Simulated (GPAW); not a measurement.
Two runs on NbInO4 (P2/c).

```cif
data_structure
_symmetry_space_group_name_H-M 'P 1'
_symmetry_Int_Tables_number 1
_cell_length_a 4.8355
_cell_length_b 5.7709
_cell_length_c 5.1440
_cell_angle_alpha 90.000
_cell_angle_beta 91.130
_cell_angle_gamma 90.000
_cell_volume 143.52
loop_
_atom_site_label
_atom_site_type_symbol
_atom_site_fract_x
_atom_site_fract_y
_atom_site_fract_z
_atom_site_occupancy
Nb1 Nb 0.00000 0.17790 0.25000 1
Nb2 Nb 0.00000 0.82210 0.75000 1
In3 In 0.50000 0.68250 0.25000 1
In4 In 0.50000 0.31750 0.75000 1
O5 O 0.26000 0.61800 0.90100 1
O6 O 0.74000 0.61800 0.59900 1
O7 O 0.74000 0.38200 0.09900 1
O8 O 0.26000 0.38200 0.40100 1
O9 O 0.21700 0.89800 0.43800 1
O10 O 0.78300 0.89800 0.06200 1
O11 O 0.78300 0.10200 0.56200 1
O12 O 0.21700 0.10200 0.93800 1
```

The cell and positions come from the Crystallography Open Database and are kept as given unless a step says otherwise.

The first (GPAW, G0W0 on LDA, PAW, 4×2×4 mesh, 151 bands, screening to 60 eV, Godby-Needs plasmon pole) moved the gap on the mesh from 3.24 eV to 5.21 eV.

What gap does the second give (GPAW, one-shot HSE06 on LDA, PAW, 4×2×4 mesh, static)?

5.38 eV, that is +0.17 eV from the first. A hybrid holds a fixed share of exchange, and no screening is computed.

The 4×2×4 mesh is coarse for this cell, which bears on the long-range parts of exchange and screening.

Measured cost of this study's runs, whether or not they are used above (GPAW, NbInO4, 12 atoms, cutoff 600 eV), all on 4 MPI ranks of AMD EPYC 9R45 (Zen 5), shared host:

| run | level | k-mesh | bands | screening cutoff | frequencies | wall time |
| --- | --- | --- | --- | --- | --- | --- |
| SCF | LDA | 6×4×6 | – | – | – | 73 s |
| states at fixed density | LDA | 4×2×4 | 335 | – | – | 3.3 min |
| G0W0 | LDA | 4×2×4 | 151 | 60 eV | plasmon pole | 2.7 min |
| hybrid levels | HSE06 on LDA | 4×2×4 | – | – | – | 10 s |

Each time is that of one step. Some steps read the files of earlier runs, which need not all be listed here.

[Paths, hosts, dates, memory and timing lines, banners, echoed tables and standing remarks are left out of the program output.]

[Logs are printed without paths, hosts, clocks, repeated set-up lines and the standing remarks that a program may print on its own settings, such as how far it seeks lower states.]

[Runs of the session that timed out or met a known fault of the program may be left out.]

[Hosts, paths, dates, database ids (printed as entryN), source tags and the programs' standing remarks are cut or masked in the printed files.]
